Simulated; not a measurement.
# Monolayer In2Te5: surface electronic structure, part 3 of 4

How far below the vacuum do the levels of monolayer In2Te5 lie, and where along the normal do they sit? Spin–orbit coupling is left out of the bands unless a step names it.

DFT, LDA, plane-wave PAW, default files, scalar-relativistic.

So far, gap on the k-mesh (eV): step 3 (relaxation) 1.14.

## (4) Layer-resolved bands, DOS and potential (continued)

Regions along c: top from 10.8 to 15.5 Å, middle from 8.9 to 10.3 Å. The top region's edge passes close to a layer, so the weights are only a guide.

States with weight above 0.08 nearest the zero at (½,0) of the zone, within the window kept, -5.6 to 6.1 eV (levels that the program groups as degenerate share a row):

| E (eV) | weight, total | weight, top | weight, middle |
| --- | --- | --- | --- |
| -2.02 | 1.00 | 0.32 | 0.21 |
| -2.00 | 1.00 | 0.37 | 0.09 |
| -1.69 | 1.00 | 0.33 | 0.21 |
| -1.62 | 1.00 | 0.38 | 0.09 |
| -1.09 | 1.00 | 0.10 | 0.57 |
| -0.84 | 1.00 | 0.42 | 0.07 |
| -0.72 | 1.00 | 0.34 | 0.10 |
| 1.53 | 1.00 | 0.32 | 0.17 |
| 2.02 | 1.00 | 0.35 | 0.11 |
| 2.35 | 1.00 | 0.31 | 0.19 |

States with weight above 0.08 nearest the zero at Γ of the zone, within the window kept, -5.6 to 6.1 eV (levels that the program groups as degenerate share a row):

| E (eV) | weight, total | weight, top | weight, middle |
| --- | --- | --- | --- |
| -1.82 | 1.00 | 0.20 | 0.35 |
| -1.70 | 1.00 | 0.32 | 0.17 |
| -1.12 | 1.00 | 0.32 | 0.17 |
| -0.86 | 1.00 | 0.38 | 0.05 |
| -0.74 | 1.00 | 0.30 | 0.18 |
| -0.61 | 1.00 | 0.41 | 0.04 |
| -0.35 | 1.00 | 0.29 | 0.24 |
| 1.14 | 1.00 | 0.28 | 0.16 |
| 1.34 | 1.00 | 0.38 | 0.09 |
| 1.34 | 1.00 | 0.28 | 0.23 |

States with weight above 0.08 nearest the zero at (0,½) of the zone, within the window kept, -5.6 to 6.1 eV (levels that the program groups as degenerate share a row):

| E (eV) | weight, total | weight, top | weight, middle |
| --- | --- | --- | --- |
| -1.82 | 1.00 | 0.40 | 0.05 |
| -1.76 | 1.00 | 0.29 | 0.19 |
| -1.20 | 1.00 | 0.30 | 0.21 |
| -1.03 | 1.00 | 0.39 | 0.05 |
| -0.86 | 1.00 | 0.29 | 0.19 |
| -0.50 | 1.00 | 0.40 | 0.05 |
| 0.00 | 1.00 | 0.17 | 0.48 |
| 1.23 | 1.00 | 0.29 | 0.20 |
| 1.24 | 1.00 | 0.27 | 0.15 |
| 2.09 | 1.00 | 0.31 | 0.32 |

States with weight above 0.08 nearest the zero at (½,½) of the zone, within the window kept, -5.6 to 6.1 eV (levels that the program groups as degenerate share a row):

| E (eV) | weight, total | weight, top | weight, middle |
| --- | --- | --- | --- |
| -2.02 | 1.00 | 0.33 | 0.21 |
| -2.00 | 1.00 | 0.35 | 0.09 |
| -1.69 | 1.00 | 0.33 | 0.21 |
| -1.62 | 1.00 | 0.38 | 0.09 |
| -1.09 | 1.00 | 0.10 | 0.57 |
| -0.84 | 1.00 | 0.42 | 0.07 |
| -0.72 | 1.00 | 0.34 | 0.10 |
| 1.53 | 1.00 | 0.31 | 0.17 |
| 2.01 | 1.00 | 0.35 | 0.11 |
| 2.35 | 1.00 | 0.31 | 0.19 |

The largest force component on a free atom is 0.094 eV/Å. The relaxation held a dispersion term that this run leaves out, so the two needn't agree; the term doesn't enter the levels.

## (5) Before relaxation

The unrelaxed cell shows how much of the result comes from relaxation.

input.yaml reads:

```yaml
crystal:
  lattice:
    - [4.348000367, 0.0, 0.0]
    - [2.17092822, 8.497128363, 0.0]
    - [0.0, 0.0, 19.0919423699]
  atoms:
    - { symbol: Te, position: [0.159542317, 0.687350831, 0.607164119] }
    - { symbol: Te, position: [0.413639819, 0.199115753, 0.593193868] }
    - { symbol: In, position: [0.01670845, 0.994088614, 0.561264008] }
    - { symbol: Te, position: [0.717631528, 0.611412158, 0.499591852] }
    - { symbol: In, position: [0.398307566, 0.231007014, 0.442351124] }
    - { symbol: Te, position: [0.99925814, 0.025925409, 0.41036094] }
    - { symbol: Te, position: [0.235895323, 0.535172546, 0.392835881] }
kpoints:
  mp_grid: { grid: [6, 4, 1] }
scf:
  occupations: { method: fermi_dirac, width: 0.02 }
  n_extra_bands: 16
hamiltonian:
  xc: lda
  pseudopotentials: { kind: paw }
output:
  forces: true
  write_potential: true
  volumetric_format: []
  efg: { contact_densities: true }
  dos:
    projected: true
    de: 0.05
    e_range: [-30, 12]
    method: { smearing: { sigma: 0.12, scheme: gaussian } }
  eigenstates:
    kpoints:
      - [0.5, 0.0, 0.0]
      - [0.45833333, 0.0, 0.0]
      - [0.41666667, 0.0, 0.0]
      - [0.375, 0.0, 0.0]
      - [0.33333333, 0.0, 0.0]
      - [0.29166667, 0.0, 0.0]
      # [... 38 more points ...]
      - [0.4375, -0.4375, 0.0]
      - [0.46875, -0.46875, 0.0]
    e_range: [-8.0, 6.0]
    unfold:
      supercell_matrix: [[1, 0, 0], [0, 1, 0], [0, 0, 1]]
      layers:
        axis: 3
        edges: [0.183323, 0.431904, 0.460931, 0.539069, 0.568096, 0.816677]
```

The run is started by

```sh
> dft run input.yaml --threads 4 --pin off --max-ram 12288MiB --backend cpu --events-out ev --progress --plain --runs-dir out
```

Numbers of over 12 decimals in the logs are rounded to 6 here.

Output:

```text
[...]
Crystal: 7 atoms, lattice volume = 705.362 Å³
Basis set: ecut = 420 eV, 13773 PW (Γ)
Bands: 69, of which v1, the nominal top of the filled ones, is band 53 counted from 1 (52 counted from 0)
Symmetry: 1 space group operations
[...]
k-points: 14 of 24 (time reversal used)
[...]
SCF iter   1: F=—  HF=-45050.926402 eV  |F-HF|=—  |Δ(HF+E_count)|=         —  Δρ=3.26e-3  dr2=5.82e-2  ethr=1.77e-3  ⟨swp⟩=8.8  Hψ=4640  notcnv=0  defer=28
[...]
SCF iter   9: F=-45050.910570 eV  HF=-45050.910570 eV  |F-HF|=1.24e-8  |Δ(HF+E_count)|=   5.41e-8  Δρ=1.03e-6  dr2=2.08e-8  ethr=9.43e-11  ⟨swp⟩=21.0  Hψ=7701  notcnv=0
SCF 1 converged in 9 iterations: F = -45050.910570 eV  dr2 = 2.08e-8
[...]
SCF converged after 9 iterations
Free energy (F): -45050.910570 eV
[...]
Internal energy: -45050.910570 eV  (E = F + TS)
E sigma→0 (E₀):  -45050.910570 eV
Fermi energy:    -0.436175 eV
[...]
--- Forces (eV/Å), atoms counted from 1 ---
  atom   1  Te     0.02144343     0.06944734    -0.39538383
  atom   2  Te    -0.00465605    -0.11971625    -0.32403311
  atom   3  In    -0.00587201     0.03877149    -0.14525591
  atom   4  Te    -0.02839650     0.02819901     0.04089203
  atom   5  In    -0.01550232    -0.05857866     0.09824305
  atom   6  Te     0.01239006     0.13849171     0.33067928
  atom   7  Te     0.02059444    -0.09662205     0.39455740
  max |Σ_I F_I| component: 3.01e-4 eV/Å
[...]
atom   1  Te V_zz =   -17.945616   η = 0.8845   by run symmetry: allowed
            electrostatic potential = -8637.170230 V   contact ρ = 1462977.595397 e/Å³
  atom   2  Te V_zz =    -9.652914   η = 0.6147   by run symmetry: allowed
            electrostatic potential = -8637.158934 V   contact ρ = 1462967.744128 e/Å³
  atom   3  In V_zz =    -8.030689   η = 0.3986   by run symmetry: allowed
            electrostatic potential = -7926.699950 V   contact ρ = 1128477.860270 e/Å³
  atom   4  Te V_zz =   -99.582477   η = 0.0021   by run symmetry: allowed
            electrostatic potential = -8636.780030 V   contact ρ = 1463034.275509 e/Å³
  atom   5  In V_zz =    -7.784724   η = 0.4223   by run symmetry: allowed
            electrostatic potential = -7926.702111 V   contact ρ = 1128477.541860 e/Å³
  atom   6  Te V_zz =    -9.282670   η = 0.6921   by run symmetry: allowed
            electrostatic potential = -8637.182461 V   contact ρ = 1462967.646195 e/Å³
  atom   7  Te V_zz =   -17.436825   η = 0.7781   by run symmetry: allowed
            electrostatic potential = -8637.151641 V   contact ρ = 1462977.665578 e/Å³
--- Band table (eV; the first three rows and the last of 14) ---
  k-point 0: bands = [... 49 lower, -1.7787, -1.6361, -1.5017, -1.3453, 0.1104, 0.2675, 0.3293, 0.9556, ... 12 higher]
  k-point 1: bands = [... 49 lower, -1.8618, -1.8009, -1.4313, -1.1924, 0.1895, 0.3119, 0.8012, 0.9484, ... 12 higher]
  k-point 2: bands = [... 49 lower, -1.9294, -1.8069, -1.3831, -0.9819, 0.2815, 0.3156, 0.9392, 1.2194, ... 12 higher]
  k-point 13: bands = [... 49 lower, -2.5788, -1.9779, -1.8994, -1.7741, 0.5142, 0.8818, 1.1654, 1.6621, ... 12 higher]
```

Wall time 1.7 min (4 threads of Arm Neoverse V1, shared host); peak memory 2.3 GiB; 6.8 min of CPU time.

This step gave:

```
free energy                                                         : -45050.9106 eV
Fermi energy                                                        : -0.4362 eV
gap on the k-mesh                                                   : 1.092 eV
share of occupied states in no projected shell                      : 0.0044 of the occupied states in the window
ionisation potential, upper face                                    : 5.199 eV
upper vacuum level less the lowest empty level (Kohn–Sham affinity) : 4.106 eV
ionisation potential, lower face                                    : 5.199 eV
```

A(k,E), total over k along the path and E. Zero: valence-band maximum.

Values in eV⁻¹, 12 rows by 16 columns, each cell a mean:
```
1.81 3.03 3.66 3.01 3.15 3.78 2.29 2.56 3.77 3.10 3.00 3.23 3.65 3.52 3.00 1.82
2.71 2.35 3.18 4.08 4.21 4.23 3.23 2.45 2.70 3.92 4.18 4.14 3.52 2.79 2.43 2.65
2.20 2.26 2.25 2.09 1.73 1.31 1.89 2.24 2.25 2.21 1.88 1.91 2.14 2.27 2.28 2.27
2.43 2.65 2.17 1.35 1.38 2.22 2.40 2.60 2.43 1.57 1.25 1.59 2.44 2.83 2.90 2.46
1.06 0.96 1.49 2.36 2.50 1.98 1.35 0.98 1.22 2.11 2.53 2.16 1.18 0.66 0.59 1.01
0.43 0.73 1.57 1.61 1.64 1.71 0.86 0.54 1.35 1.65 1.61 1.56 1.50 0.87 0.43 0.41
3.41 3.59 3.25 3.89 3.83 3.57 3.32 3.63 3.26 3.69 3.89 3.68 3.07 3.18 3.47 3.35
3.07 2.61 2.38 2.82 3.15 2.92 3.09 2.76 2.40 2.63 3.11 2.93 2.62 2.76 2.92 3.13
1.79 2.19 2.27 1.31 1.05 1.42 1.71 2.01 2.37 1.62 1.07 1.44 2.31 2.56 2.16 1.79
1.08 0.80 0.79 0.79 0.80 1.11 1.18 0.91 0.77 0.80 0.78 0.84 0.97 0.88 0.89 1.09
1.56 1.43 1.11 1.01 0.98 0.69 1.20 1.51 1.21 1.02 1.00 0.96 0.89 1.11 1.48 1.56
0.12 0.09 0.08 0.08 0.08 0.07 0.10 0.10 0.08 0.08 0.08 0.07 0.07 0.08 0.10 0.12
```
Columns: k along the path (Å⁻¹) from 0 to 2.77 (not evenly spaced); rows upwards: E (eV) from -7.15 to 6.12.

Peaks of A(k,E) at the labelled points: for each region the eleven nearest the zero at most, each over 6 % of that point's highest, and the highest may be left out; weight and spread sum the levels within three half widths or 0.3 eV, so near peaks share levels. Peaks of the spectral function, the first 40 of 165 rows:

| point | weight on | E (eV) | A (1/eV) | weight near the peak | rms spread of levels (eV) |
| --- | --- | --- | --- | --- | --- |
| (½,0) | total | -3.71 | 2.635 | 2 | 0.192 |
| (½,0) | total | -2.99 | 2.665 | 2 | 0.221 |
| (½,0) | total | -2.57 | 2.822 | 2 | 0.221 |
| (½,0) | total | -1.95 | 5.271 | 4 | 0.17 |
| (½,0) | total | -1.63 | 5.115 | 4 | 0.17 |
| (½,0) | total | -0.93 | 5.414 | 3 | 0.083 |
| (½,0) | total | 1.51 | 2.682 | 2 | 0.184 |
| (½,0) | total | 1.87 | 3.078 | 3 | 0.269 |
| (½,0) | total | 2.15 | 3.02 | 2 | 0.144 |
| (½,0) | total | 2.65 | 2.754 | 1 | 0 |
| (½,0) | total | 3.11 | 2.698 | 1 | 0 |
| (½,0) | top | -3.73 | 0.571 | 0.472 | 0.19 |
| (½,0) | top | -2.99 | 0.842 | 0.616 | 0.221 |
| (½,0) | top | -2.55 | 0.849 | 0.293 | 0 |
| (½,0) | top | -1.95 | 1.809 | 1.379 | 0.172 |
| (½,0) | top | -1.63 | 1.72 | 1.379 | 0.172 |
| (½,0) | top | -0.89 | 1.622 | 0.864 | 0.073 |
| (½,0) | top | 1.51 | 0.896 | 0.668 | 0.184 |
| (½,0) | top | 1.87 | 0.998 | 0.976 | 0.268 |
| (½,0) | top | 2.15 | 0.935 | 0.638 | 0.144 |
| (½,0) | top | 2.65 | 0.749 | 0.263 | 0 |
| (½,0) | top | 3.11 | 0.752 | 0.274 | 0 |
| (½,0) | middle | -3.71 | 1.009 | 0.602 | 0.173 |
| (½,0) | middle | -2.99 | 0.484 | 0.37 | 0.22 |
| (½,0) | middle | -2.57 | 0.555 | 0.37 | 0.22 |
| (½,0) | middle | -1.93 | 0.847 | 0.625 | 0.161 |
| (½,0) | middle | -1.65 | 0.876 | 0.625 | 0.161 |
| (½,0) | middle | -0.99 | 1.495 | 0.745 | 0.067 |
| (½,0) | middle | 1.51 | 0.448 | 0.292 | 0.183 |
| (½,0) | middle | 1.89 | 0.462 | 0.486 | 0.281 |
| (½,0) | middle | 2.15 | 0.582 | 0.32 | 0.14 |
| (½,0) | middle | 2.65 | 0.851 | 0.338 | 0 |
| (½,0) | middle | 3.11 | 0.702 | 0.26 | 0 |
| Γ | total | -4.87 | 2.396 | 1 | 0 |
| Γ | total | -2.57 | 4.359 | 3 | 0.147 |
| Γ | total | -1.67 | 6.148 | 3 | 0.056 |
| Γ | total | -1.09 | 3.477 | 3 | 0.193 |
| Γ | total | -0.63 | 5.33 | 4 | 0.16 |
| Γ | total | 1.27 | 5.204 | 3 | 0.092 |
| Γ | total | 1.93 | 2.567 | 1 | 0 |

From the valence-band maximum. Planar mean, electrostatic potential against z:

| z (Å) | planar mean, electrostatic potential (eV) |
| --- | --- |
| 0.0 | 5.20 |
| 0.5 | 5.20 |
| 1.0 | 5.20 |
| 1.5 | 5.20 |
| 2.0 | 5.20 |
| 2.5 | 5.20 |
| 3.0 | 5.20 |
| 3.5 | 5.20 |
| 4.0 | 5.20 |
| 4.5 | 5.19 |
| 5.0 | 5.17 |
| 5.5 | 5.09 |
| 6.0 | 4.76 |
| 6.5 | 3.39 |
| 7.0 | 0.696 |
| 7.5 | 0.674 |
| 8.0 | -2.11 |
| 8.5 | -3.55 |
| 9.0 | -1.28 |
| 9.5 | 1.83 |
| 10.0 | -0.273 |
| 10.5 | -2.98 |
| 11.0 | -3.13 |
| 11.5 | 0.423 |
| 12.0 | 0.308 |
| 12.5 | 2.75 |
| 13.0 | 4.59 |
| 13.5 | 5.05 |
| 14.0 | 5.16 |
| 14.5 | 5.19 |
| 15.0 | 5.20 |
| 15.5 | 5.20 |
| 16.0 | 5.20 |
| 16.5 | 5.20 |
| 17.0 | 5.20 |
| 17.5 | 5.20 |
| 18.0 | 5.20 |
| 18.5 | 5.20 |

Levels are drawn here with a half width of 0.15 eV, so heights of A(k,E) don't compare between steps with other widths.

The two runs compared:

| quantity | this run | base run | difference |
| --- | --- | --- | --- |
| ionisation potential, upper face (eV) | 5.1985 | 5.1978 | 7.0e-4 |
| upper vacuum level less the lowest empty level (Kohn–Sham affinity) (eV) | 4.1062 | 4.0569 | 0.0493 |
| gap on the k-mesh (eV) | 1.0923 | 1.1410 | -0.0487 |

One result that differs is the gap on the k-mesh, 1.09 eV against 1.14 eV.

(Part 3 of 4 ends here.)

[Logs are printed without paths, hosts, clocks, repeated set-up lines and the standing remarks that a program may print on its own settings, such as how far it seeks lower states.]

[Hosts, paths, dates, database ids (printed as entryN), source tags and the programs' standing remarks are cut or masked in the printed files.]

[Maps of the electrostatic potential energy from the program leave out the sawtooth potential of an applied field or a dipole correction, so their vacuum need not be flat; work functions include it.]
